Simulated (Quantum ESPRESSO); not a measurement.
Consider DyAlO3 (Pm-3m).

```
Dy Al O
1.0
     3.71125    0.00000    0.00000
     0.00000    3.71125    0.00000
     0.00000    0.00000    3.71125
Dy Al O
1 1 3
Cartesian
  0.0000 0.0000 0.0000
  1.8556 1.8556 1.8556
  0.0000 1.8556 1.8556
  1.8556 0.0000 1.8556
  1.8556 1.8556 0.0000
```

Absorber: atom 3, with 2 Al at 1.86 Å (linear, site symmetry 4/mmm). Method: Quantum ESPRESSO XSpectra, LDA, full core hole (charged cell), 10-atom cell with 5.2 Å between holes, 6×6×6 k points, dipole transitions, Lorentzian half width 0.3 eV up to 4 eV, rising linearly to 2.5 eV at 25 eV (counted from xe0, 1.3 eV below the zero used here), without spin-orbit coupling.

**Question.** Predict the near-edge structure at the O K edge.

Main maxima up to 24 eV above the zero (height): 2.8 eV (1.95), 10.0 eV (1.98) and 18.7 eV (0.65). A K edge sees empty p states on the absorber. The total-energy difference plus the lowest empty eigenvalue puts the zero at 534.92 eV. One term is added: -8.83 eV, since the hole is spin-paired here and a spin-polarised one costs that much less in the free atom (computed apart). The photon energy is then 526.09 eV. The functional and the charged cell's background leave an error in such absolute values: in the free atom LDA prices this hole 4.1 eV below PBE (computed apart), and PBE is itself good to a few eV.

The O K spectrum (energy from the lowest empty level; intensity scaled to a mean of 1 over the first 20 eV; the points at xe0, where the cut of filled states can leave a spike, are interpolated):

| E (eV) | intensity |
| --- | --- |
| -2.0 | 0.03 |
| -1.4 | 0.04 |
| -0.8 | 0.06 |
| -0.2 | 0.09 |
| 0.4 | 0.18 |
| 1.0 | 0.42 |
| 1.6 | 0.93 |
| 2.2 | 1.53 |
| 2.8 | 1.94 |
| 3.4 | 1.29 |
| 4.0 | 0.83 |
| 4.6 | 0.55 |
| 5.2 | 0.48 |
| 5.8 | 0.64 |
| 6.4 | 0.95 |
| 7.0 | 1.19 |
| 7.6 | 1.30 |
| 8.2 | 1.38 |
| 8.8 | 1.54 |
| 9.4 | 1.81 |
| 10.0 | 1.97 |
| 10.6 | 1.88 |
| 11.2 | 1.62 |
| 11.8 | 1.35 |
| 12.4 | 1.13 |
| 13.0 | 0.98 |
| 13.6 | 0.87 |
| 14.2 | 0.77 |
| 14.8 | 0.69 |
| 15.4 | 0.63 |
| 16.0 | 0.61 |
| 16.6 | 0.61 |
| 17.2 | 0.63 |
| 17.8 | 0.64 |
| 18.4 | 0.65 |
| 19.0 | 0.65 |
| 19.6 | 0.64 |
| 20.2 | 0.62 |
| 20.8 | 0.60 |
| 21.4 | 0.58 |
| 22.0 | 0.57 |
| 22.6 | 0.57 |
| 23.2 | 0.58 |
| 23.8 | 0.60 |
| 24.4 | 0.62 |
| 25.0 | 0.63 |
| 25.6 | 0.63 |
| 26.2 | 0.62 |
| 26.8 | 0.61 |
| 27.4 | 0.60 |
| 28.0 | 0.59 |
| 28.6 | 0.59 |
| 29.2 | 0.58 |
| 29.8 | 0.57 |
| 30.4 | 0.56 |
| 31.0 | 0.56 |
| 31.6 | 0.56 |

The run has no spin polarisation, although Dy can carry a moment. Lanthanide 4f electrons are frozen in the core. The holes are only 5.2 Å apart, so the shape is probably not converged with cell size; no larger cell was run here. The structure is a computed Materials Project entry and may be a hypothetical form.

Wall times of the underlying runs (LDA, DyAlO3, cutoff 50 Ry), on shared hosts:

| program | run | atoms | k-mesh | core hole | hardware | wall time |
| --- | --- | --- | --- | --- | --- | --- |
| Quantum ESPRESSO's pw.x | SCF | 5 | 7×7×7 | – | 4 MPI ranks of Intel Xeon Platinum 8488C (Sapphire Rapids) | 12 s |
| Quantum ESPRESSO's pw.x | SCF | 10 | 5×5×5 | FCH | 4 MPI ranks of Intel Xeon Platinum 8488C (Sapphire Rapids) | 27 s |
| Quantum ESPRESSO's xspectra.x | a stored spectrum broadened anew | 10 | 6×6×6 | FCH | 1 thread of Intel Xeon Platinum 8488C (Sapphire Rapids) | 5.3 s |

Each time is that of one step. Some steps read the files of earlier runs, which need not all be listed here.

[Banner, clock and machine lines of the logs are left out without a mark of their own.]

[Logs are printed without paths, hosts, clocks, repeated set-up lines and the standing remarks that a program may print on its own settings, such as how far it seeks lower states.]

[Hosts, paths, dates, database ids (printed as entryN), source tags and the programs' standing remarks are cut or masked in the printed files.]

[Lists of maxima count a maximum above −3 eV only where it reaches 4 % of the highest in the window and stands out from its surroundings by 2 % of it (1.5 % where it reaches 55 %); shoulders and weaker maxima are passed over, and of the rest the first, up to two pre-edge ones and the few strongest are named.]

[This study's Quantum ESPRESSO runs used version 7.5.]
